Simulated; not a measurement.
**A ladder of settings on liquid ethylene carbonate at 313 K (180 atoms)**

Aim: see how far forces, energy, pressure and gap of liquid ethylene carbonate at 313 K (180 atoms) move when the settings change, and what each change costs. A setting counts as converged where the r.m.s. difference of forces stays under 1 % of the r.m.s. force.

Main program and level: unnamed code; Kohn-Sham DFT, PBE+D4, PAW (set soft_2), plane waves.

**1. Starting point**

The cell holds 180 atoms: 54 O, 54 C and 72 H. Cell: a = 12.584 Å, b = 12.584 Å, c = 12.584 Å, α = 90.0°, β = 90.0°, γ = 90.0°. 18 ethylene carbonate placed at random, at 1.32 g/cm³; overlaps pushed apart, then 10 ps at 413 K with MMFF94 bonds, angles, torsions, charges and radii (Halgren, J. Comput. Chem. 17, 490 (1996)) in harmonic and 12-6 forms. Snapshot after 20 ps at 313 K and fixed volume. The starting density is a measured one.

Before any run, some limits are plain. The network of contacts between molecules at the start is that of the classical potential that made the cell, and needn't be the one that DFT or experiment would give. Sampling is at Γ alone, for a cell whose shortest periodic width is 13 Å.

**2. Plane-wave single point**

This run is the reference for what follows, at a cutoff of 420 eV.

Contents of input.yaml:

```yaml
crystal:
  lattice:
    - [12.58353, 0.0, 0.0]
    - [0.0, 12.58353, 0.0]
    - [0.0, 0.0, 12.58353]
  atoms:
    - { symbol: O, position: [0.44204, 0.61432, 0.75984] }
    - { symbol: C, position: [0.41556, 0.63417, 0.85116] }
    - { symbol: O, position: [0.48783, 0.63819, 0.93143] }
    - { symbol: C, position: [0.4368, 0.68782, 0.01665] }
    - { symbol: C, position: [0.32432, 0.65547, 0.99677] }
    - { symbol: O, position: [0.31877, 0.66785, 0.88692] }
    - { symbol: H, position: [0.4513, 0.7696, 0.0156] }
    - { symbol: H, position: [0.45706, 0.65878, 0.09402] }
    - { symbol: H, position: [0.26542, 0.71163, 0.02908] }
    - { symbol: H, position: [0.3085, 0.578, 0.02099] }
    - { symbol: O, position: [0.65234, 0.60761, 0.62049] }
    - { symbol: C, position: [0.64001, 0.54536, 0.69165] }
    - { symbol: O, position: [0.65131, 0.57102, 0.79256] }
    - { symbol: C, position: [0.67844, 0.47258, 0.84593] }
    - { symbol: C, position: [0.62041, 0.39385, 0.78278] }
    - { symbol: O, position: [0.61473, 0.44116, 0.67689] }
    - { symbol: H, position: [0.64077, 0.47724, 0.92576] }
    - { symbol: H, position: [0.76173, 0.46401, 0.8471] }
    - { symbol: H, position: [0.54116, 0.38563, 0.80681] }
    - { symbol: H, position: [0.66265, 0.32264, 0.77847] }
    - { symbol: O, position: [0.86225, 0.8711, 0.64984] }
    - { symbol: C, position: [0.94641, 0.8351, 0.67952] }
    - { symbol: O, position: [0.03636, 0.85832, 0.62283] }
    - { symbol: C, position: [0.11947, 0.82779, 0.69251] }
    - { symbol: C, position: [0.07176, 0.7469, 0.76556] }
    - { symbol: O, position: [0.96813, 0.78095, 0.77359] }
    - { symbol: H, position: [0.14624, 0.89523, 0.74222] }
    - { symbol: H, position: [0.18659, 0.80362, 0.64842] }
    - { symbol: H, position: [0.1114, 0.73035, 0.84169] }
    - { symbol: H, position: [0.07682, 0.66975, 0.71823] }
    - { symbol: O, position: [0.88459, 0.23231, 0.01467] }
    - { symbol: C, position: [0.93086, 0.14318, 0.01532] }
    [... 142 atom lines left out ...]
    - { symbol: C, position: [0.15439, 0.67313, 0.46399] }
    - { symbol: O, position: [0.17308, 0.60096, 0.38131] }
    - { symbol: H, position: [0.11062, 0.79947, 0.37728] }
    - { symbol: H, position: [0.20063, 0.83419, 0.47455] }
    - { symbol: H, position: [0.06816, 0.66656, 0.48935] }
    - { symbol: H, position: [0.20996, 0.65004, 0.52486] }
kpoints:
  mp_grid: { grid: [1, 1, 1] }
hamiltonian:
  xc: pbe
  dispersion: d4
scf:
  occupations: { method: fixed }
output:
  forces: true
  stress: true
  populations: true
  dos:
    method: { smearing: { sigma: 0.1 } }
    de: 0.1
    projected: { site_lists: { C: [C], H: [H], O: [O] } }
  eigenvalues: true
  write_density: true
  write_potential: true
  volumetric_format: npy
```

Run with:

```
dft run input.yaml --threads 8 --pin off --max-ram 15872MiB --backend cpu --events-out ev --progress --plain --runs-dir out
```

Numbers of over 12 decimals in the logs are rounded to 6 here.

The log of the run:

```text
Engine: dft, x86_64-unknown-linux-gnu
Pseudopotentials: kind: paw
Pseudopotential: O, paw, valence charge 6, recommended cutoff 420 eV (normal), O.paw
Pseudopotential: C, paw, valence charge 4, recommended cutoff 420 eV (normal), C.paw
Pseudopotential: H, paw, valence charge 1, recommended cutoff 420 eV (normal), H.paw
Functional definition: PBE
  parameter kappa = 0.804
  parameter beta = 0.066725
  exchange = pbe_x(kappa = kappa, mu = beta*pi^2/3)
  correlation = pbe_c(beta = beta)
Crystal: 180 atoms, lattice volume = 1992.542 Å³
Basis set: ecut = 420 eV, 39007 PW (Γ), exchange–correlation on 180×180×180 points (8 copies of the dense FFT grid, shifted against one another)
Bands: 486, of which v1, the nominal top of the filled ones, is band 306 counted from 1 (305 counted from 0)
Symmetry: 1 space group operations
Space group: P1 (ITA 1), of the structure as read, at distance tolerance 1.3e-4 Å
k-points: 1
Non-local potential: O, projectors of the file, l = 0: 2, l = 1: 2, l = 2: 1
Non-local potential: C, projectors of the file, l = 0: 2, l = 1: 2, l = 2: 1
Non-local potential: H, projectors of the file, l = 0: 2, l = 1: 1
PAW form: soft (Blöchl's): semilocal exchange-correlation on the pseudo side does not see the compensation charge
PAW one-centre angular grid: O, 110 points (default); XC on 64 Gauss nodes
PAW one-centre angular grid: C, 110 points (default); XC on 64 Gauss nodes
PAW one-centre angular grid: H, 110 points (default); XC on 64 Gauss nodes
Initial density: superposition of atomic densities (neutral atoms: chi_scale 0, normalization atom), corrected by the library's trained network
Initial wavefunctions: pseudopotential atomic-orbital guess
Functional: x = pbe(κ = 0.804, μ = 0.219515), c = pbe(β = 0.066725)
SCF iter   1: F=—  HF=-45309.648182 eV  |F-HF|=—  |Δ(HF+E_count)|=         —  Δρ=6.26e-3  dr2=7.10e-1  ethr=1.77e-3  ⟨swp⟩=5.0  Hψ=1686  notcnv=0  defer=177
preconditioner: auto → Resta (q_TF=auto, 2.241 Å⁻¹)  ε∞=2.4  [insulator: Δε(μ)=5.233 eV  Ē_g=17.124 eV  n_scr=388 (ndim 8)  ℏωp=20.6 eV  f_vac=0.269  ε∞_Penn≈2.4]
SCF iter   2: F=—  HF=-45309.532402 eV  |F-HF|=—  |Δ(HF+E_count)|=   1.16e-1  Δρ=3.40e-3  dr2=1.55e-1  ethr=1.16e-4  ⟨swp⟩=2.0  Hψ=723  notcnv=0  defer=175
SCF iter   3: F=—  HF=-45309.527428 eV  |F-HF|=—  |Δ(HF+E_count)|=   4.97e-3  Δρ=1.49e-3  dr2=4.76e-2  ethr=2.54e-5  ⟨swp⟩=3.0  Hψ=600  notcnv=0  defer=178
SCF iter   4: F=—  HF=-45309.525790 eV  |F-HF|=—  |Δ(HF+E_count)|=   1.64e-3  Δρ=4.57e-4  dr2=5.05e-3  ethr=7.79e-6  ⟨swp⟩=3.0  Hψ=598  notcnv=0  defer=178
SCF iter   5: F=—  HF=-45309.525521 eV  |F-HF|=—  |Δ(HF+E_count)|=   2.68e-4  Δρ=2.37e-4  dr2=1.16e-3  ethr=8.26e-7  ⟨swp⟩=3.0  Hψ=617  notcnv=0  defer=178
SCF iter   6: F=—  HF=-45309.525393 eV  |F-HF|=—  |Δ(HF+E_count)|=   1.29e-4  Δρ=1.13e-4  dr2=2.36e-4  ethr=1.89e-7  ⟨swp⟩=2.0  Hψ=619  notcnv=0  defer=178
SCF iter   7: F=—  HF=-45309.525394 eV  |F-HF|=—  |Δ(HF+E_count)|=   1.76e-6  Δρ=3.64e-5  dr2=2.24e-5  ethr=3.86e-8  ⟨swp⟩=2.0  Hψ=617  notcnv=0  defer=178
SCF iter   8: F=—  HF=-45309.525861 eV  |F-HF|=—  |Δ(HF+E_count)|=   4.67e-4  Δρ=1.80e-5  dr2=5.62e-6  ethr=3.66e-9  ⟨swp⟩=2.0  Hψ=769  notcnv=0  defer=177
SCF iter   9: F=—  HF=-45309.525860 eV  |F-HF|=—  |Δ(HF+E_count)|=   4.91e-7  Δρ=4.62e-6  dr2=4.02e-7  ethr=9.19e-10  ⟨swp⟩=2.0  Hψ=596  notcnv=0  defer=177
SCF iter  10: F=—  HF=-45309.525861 eV  |F-HF|=—  |Δ(HF+E_count)|=   9.64e-8  Δρ=3.03e-6  dr2=1.56e-7  ethr=1.63e-11  ⟨swp⟩=21.0  Hψ=4578  notcnv=0
SCF iter  11: F=-45309.525861 eV  HF=-45309.525861 eV  |F-HF|=1.64e-9  |Δ(HF+E_count)|=   1.87e-8  Δρ=8.73e-7  dr2=1.29e-8  ethr=1.63e-11  ⟨swp⟩=8.0  Hψ=2482  notcnv=0
SCF 1 converged in 11 iterations: F = -45309.525861 eV  dr2 = 1.29e-8
  greatest PAW one-centre occupation: 0.879 electrons in one spin orbital (limit 2), on the O atom at site 120 (counted from 0), in its partial waves of l = 0
WARN: The input density's exchange-correlation potential varies sharply where the density is thin. Do not read a vacuum level from v_tot or v_xc, or from such a field of the output density. On a cell that repeats whose density bears no net charge and no dipole along the vacuum's axis use v_es (v_loc + v_h of the components); [...]
SCF converged after 11 iterations
Free energy (F): -45309.525861 eV
Harris-Foulkes:  -45309.525861 eV  (|F-HF|=1.64e-9)
Internal energy: -45309.525861 eV  (E = F + TS)
E sigma→0 (E₀):  -45309.525861 eV
Fermi energy:    -0.688914 eV
--- Per-component energies (eV) ---
  E_band       = -5285.094348
  E_kinetic    = 15406.342674
  E_local      = -52138.064978  (includes V_loc(G=0)·N_el)
  E_nonlocal   = 4195.517470
  E_hartree    = 19345.937267
  E_xc         = -7189.782897
  E_vxc        = -9080.398818  (∫ρ·V_xc dr)
  E_paw        = -13951.884166  (= ΣΔE_a)
  E_vpaw       = -2360.398735  (= ΣTr[D̂ρ^β])
  E_aug_tail   = 0.032336  (compensation charges beyond the density's cutoff)
  E_ewald      = -10968.265204
  E_disp       = -9.358362  (pairwise vdW)
  E_smearing   = -0.000000  (= −TS)
  E_closure    = 0.000000  (closes the sum)
  Σ components = -45309.525861   (vs F -45309.525861, Δ=0.00e0)
--- Forces (eV/Å), atoms counted from 1 ---
  atom   1  O     -1.23531508     0.17179188     1.24240117
  atom   2  C      1.17932827     0.54654376    -1.89952814
  atom   3  O      0.61366312    -0.54752979    -0.64129373
  atom   4  C     -0.95260954    -1.26273011     1.57378683
  atom   5  C     -0.77567376     3.23486729     0.99630272
  atom   6  O      0.11356747    -0.98284018    -2.33590749
  atom   7  H      0.13200443     1.98444955    -0.29156131
  atom   8  H      0.87882003    -0.63936476     0.59647688
  atom   9  H      0.09110722    -0.24731937     0.30436098
  atom  10  H     -0.41481129    -2.03850381     0.55102964
  atom  11  O     -0.13161907     0.20625391    -0.90190660
  atom  12  C     -0.19482784     0.34307240    -1.40105438
  atom  13  O      1.04102092    -0.14218003     1.09397163
  atom  14  C     -2.10940866     1.39966138     1.82781352
[...]
atom 179  H      1.09201672    -0.00732215    -0.13873033
  atom 180  H      0.24910580     0.01335387     1.01657902
  max |Σ_I F_I| component: 8.80e-5 eV/Å
--- Stress (GPa, compression-positive) ---
        3.571595       0.225131       0.126687
        0.225131       3.513118      -0.466188
        0.126686      -0.466188       1.274396
  P = ⅓ Tr σ = 2.7864 GPa (27.864 kbar)
--- Band table (eV) ---
  k-point 0: bands = ["-24.2090", "-24.1049", "-23.9544", "-23.8835", [... 470 levels ...], "11.3542", "11.3854", "11.3990", "11.4109", "11.4729", "11.4820", "11.5198", "11.5753", "11.6122", "11.6328", "11.6586", "11.7007"]
--- Löwdin populations: 180 sites ---
  site symbol       q [e]
     0      O      6.3967
     1      C      3.2927
     2      O      6.2592
[...]
179      H      0.8257
  spilling = 0.013481 (of n_electrons = 612.000000)
```

Run time: 9.4 s. Hardware: 8 threads of AMD EPYC 9R45, shared host; peak memory 3 GiB.

In the SCF lines HF is the Harris–Foulkes energy and dr2 the Hartree energy of the density residual, in eV; the loop may stop once dr2 is under the threshold and the program's other checks hold. Hψ counts applications of the Hamiltonian.

The program notes that the exchange-correlation potential is rough where the density is thin.

The run gave:

* free energy: -45309.5259 eV
* free energy per atom: -251.7196 eV/atom
* SCF cycles: 11
* pressure: 2.786 GPa
* r.m.s. force component: 1.128 eV/Å
* longest force: 5.24 eV/Å
* Fermi energy: -0.6889 eV
* gap (highest filled to lowest empty level): 5.101 eV
* spilling of the projection: 0.01348

The r.m.s. force component of 1.1 eV/Å and the pressure of 2.8 GPa set the scale for the differences below.

**3. Accuracy high**

The program's preset is set to high. The cutoff stays at 420 eV, so this doesn't test the plane-wave basis.

input.yaml, the sections that differ from step 2:

```yaml
output:
  forces: true
  stress: true
  populations: true
  dos:
    method: { smearing: { sigma: 0.08 } }
    de: 0.1
    projected: { site_lists: { C: [C], H: [H], O: [O] } }
  eigenvalues: true
accuracy: high
# crystal, kpoints, hamiltonian, scf: as in step 2
```

The log of the run:

```text
[...]
Crystal: 180 atoms, lattice volume = 1992.542 Å³
Basis set: ecut = 420 eV, 39007 PW (Γ), exchange–correlation on 200×200×200 points (8 copies of the dense FFT grid, shifted against one another)
Bands: 486, of which v1, the nominal top of the filled ones, is band 306 counted from 1 (305 counted from 0)
Symmetry: 1 space group operations
[...]
k-points: 1
[...]
SCF iter   1: F=—  HF=-45309.648233 eV  |F-HF|=—  |Δ(HF+E_count)|=         —  Δρ=6.26e-3  dr2=7.10e-1  ethr=1.77e-3  ⟨swp⟩=5.0  Hψ=1686  notcnv=0  defer=177
[...]
SCF iter  12: F=—  HF=-45309.525860 eV  |F-HF|=—  |Δ(HF+E_count)|=   5.34e-9  Δρ=4.71e-7  dr2=3.78e-9  ethr=2.11e-12  ⟨swp⟩=2.0  Hψ=618  notcnv=0
SCF iter  13: F=-45309.525860 eV  HF=-45309.525860 eV  |F-HF|=1.46e-11  |Δ(HF+E_count)|=  4.07e-10  Δρ=1.33e-7  dr2=2.86e-10  ethr=1.00e-12  ⟨swp⟩=4.0  Hψ=1318  notcnv=0
SCF 1 converged in 13 iterations: F = -45309.525860 eV  dr2 = 2.86e-10
[...]
SCF converged after 13 iterations
Free energy (F): -45309.525860 eV
[...]
Internal energy: -45309.525860 eV  (E = F + TS)
E sigma→0 (E₀):  -45309.525860 eV
Fermi energy:    -0.688907 eV
[...]
Σ components = -45309.525860   (vs F -45309.525860, Δ=0.00e0)
--- Forces (eV/Å), atoms counted from 1 ---
  atom   1  O     -1.23531560     0.17179289     1.24240451
  atom   2  C      1.17932969     0.54654795    -1.89952642
  atom   3  O      0.61366497    -0.54753436    -0.64130225
  atom   4  C     -0.95260664    -1.26272598     1.57378436
[...]
atom 180  H      0.24910612     0.01335342     1.01657677
  max |Σ_I F_I| component: 6.42e-6 eV/Å
--- Stress (GPa, compression-positive) ---
        3.571599       0.225132       0.126690
        0.225132       3.513126      -0.466189
        0.126690      -0.466189       1.274401
  P = ⅓ Tr σ = 2.7864 GPa (27.864 kbar)
--- Band table (eV) ---
[...]
--- Löwdin populations: 180 sites ---
  site symbol       q [e]
     0      O      6.3967
     1      C      3.2927
     2      O      6.2592
[...]
179      H      0.8257
  spilling = 0.013481 (of n_electrons = 612.000000)
```

Wall time 9.2 s (8 threads); peak memory 3.1 GiB.

Forces differ from the reference by 0.004 meV/Å r.m.s., 4.0e-4 % of their size, well within a tolerance of 1 %.

**4. Own harder PAW set (930 eV)**

The potentials are swapped, which tests an error that a higher cutoff doesn't remove. Both sets freeze the same number of core electrons. Besides, the cutoff goes from 420 to 930 eV.

This step: Kohn-Sham DFT, PBE+D4, PAW (dft set), plane waves.

input.yaml, the sections that differ from step 3:

```yaml
hamiltonian:
  xc: pbe
  dispersion: d4
  pseudopotentials: { kind: paw, source: dft }
output:
  forces: true
  stress: true
  populations: true
  dos:
    method: { smearing: { sigma: 0.1 } }
    de: 0.1
    projected: { site_lists: { C: [C], H: [H], O: [O] } }
  eigenvalues: true
# crystal, kpoints, scf: as in step 3
# accuracy: removed
```

The log of the run:

```text
[...]
Crystal: 180 atoms, lattice volume = 1992.542 Å³
Basis set: ecut = 930 eV, 128395 PW (Γ), exchange–correlation on 288×288×288 points (8 copies of the dense FFT grid, shifted against one another)
Bands: 486, of which v1, the nominal top of the filled ones, is band 306 counted from 1 (305 counted from 0)
Symmetry: 1 space group operations
[...]
k-points: 1
[...]
SCF iter   1: F=—  HF=-45407.856803 eV  |F-HF|=—  |Δ(HF+E_count)|=         —  Δρ=1.20e-1  dr2=2.77e2  ethr=3.10e-3  ⟨swp⟩=5.0  Hψ=2001  notcnv=0  defer=175
[...]
SCF iter  12: F=—  HF=-45309.954046 eV  |F-HF|=—  |Δ(HF+E_count)|=   7.23e-7  Δρ=3.28e-6  dr2=2.04e-7  ethr=6.67e-10  ⟨swp⟩=2.0  Hψ=616  notcnv=0  defer=173
SCF iter  13: F=-45309.954046 eV  HF=-45309.954046 eV  |F-HF|=5.89e-9  |Δ(HF+E_count)|=   4.62e-8  Δρ=1.67e-6  dr2=4.74e-8  ethr=1.63e-11  ⟨swp⟩=20.0  Hψ=4024  notcnv=0
SCF 1 converged in 13 iterations: F = -45309.954046 eV  dr2 = 4.74e-8
[...]
SCF converged after 13 iterations
Free energy (F): -45309.954046 eV
[...]
Internal energy: -45309.954046 eV  (E = F + TS)
E sigma→0 (E₀):  -45309.954046 eV
Fermi energy:    -0.690936 eV
[...]
Σ components = -45309.954046   (vs F -45309.954046, Δ=0.00e0)
--- Forces (eV/Å), atoms counted from 1 ---
  atom   1  O     -1.24135775     0.17568264     1.26276863
  atom   2  C      1.19036307     0.53628761    -1.95225213
  atom   3  O      0.63233494    -0.55905038    -0.64935329
  atom   4  C     -0.95240699    -1.23815465     1.60893851
[...]
atom 180  H      0.24358325     0.01520076     1.01264057
  max |Σ_I F_I| component: 7.79e-5 eV/Å
--- Stress (GPa, compression-positive) ---
        3.618646       0.216367       0.123373
        0.216367       3.561591      -0.468600
        0.123373      -0.468600       1.312882
  P = ⅓ Tr σ = 2.8310 GPa (28.310 kbar)
--- Band table (eV) ---
[...]
--- Löwdin populations: 180 sites ---
  site symbol       q [e]
     0      O      6.4102
     1      C      3.2659
     2      O      6.2720
[...]
179      H      0.8316
  spilling = 0.013572 (of n_electrons = 612.000000)
```

Run time: 25 s. Hardware: 8 threads; peak memory 8.7 GiB; 3.1 min of CPU time.

Keys that differ from the reference: hamiltonian.pseudopotentials.kind = "paw" and hamiltonian.pseudopotentials.source = "dft".

Forces differ from the reference by 15 meV/Å r.m.s., 1.4 % of their size; the pressure by +0.045 GPa and the gap by +0.005 eV. It took 25 s and 13 cycles; the reference's time can't be set against it, since the two runs asked for unlike analyses.

(Continued in part 2 of 2.)

[Logs are printed without paths, hosts, clocks, repeated set-up lines and the standing remarks that a program may print on its own settings, such as how far it seeks lower states.]

[Hosts, paths, dates, database ids (printed as entryN), source tags and the programs' standing remarks are cut or masked in the printed files.]

[The MMFF94 radii named for the starting cell were scaled by 0.96; in molecules described by MMFF94, hydrogen bound to N, O or S took a small fixed 12-6 site in their place.]
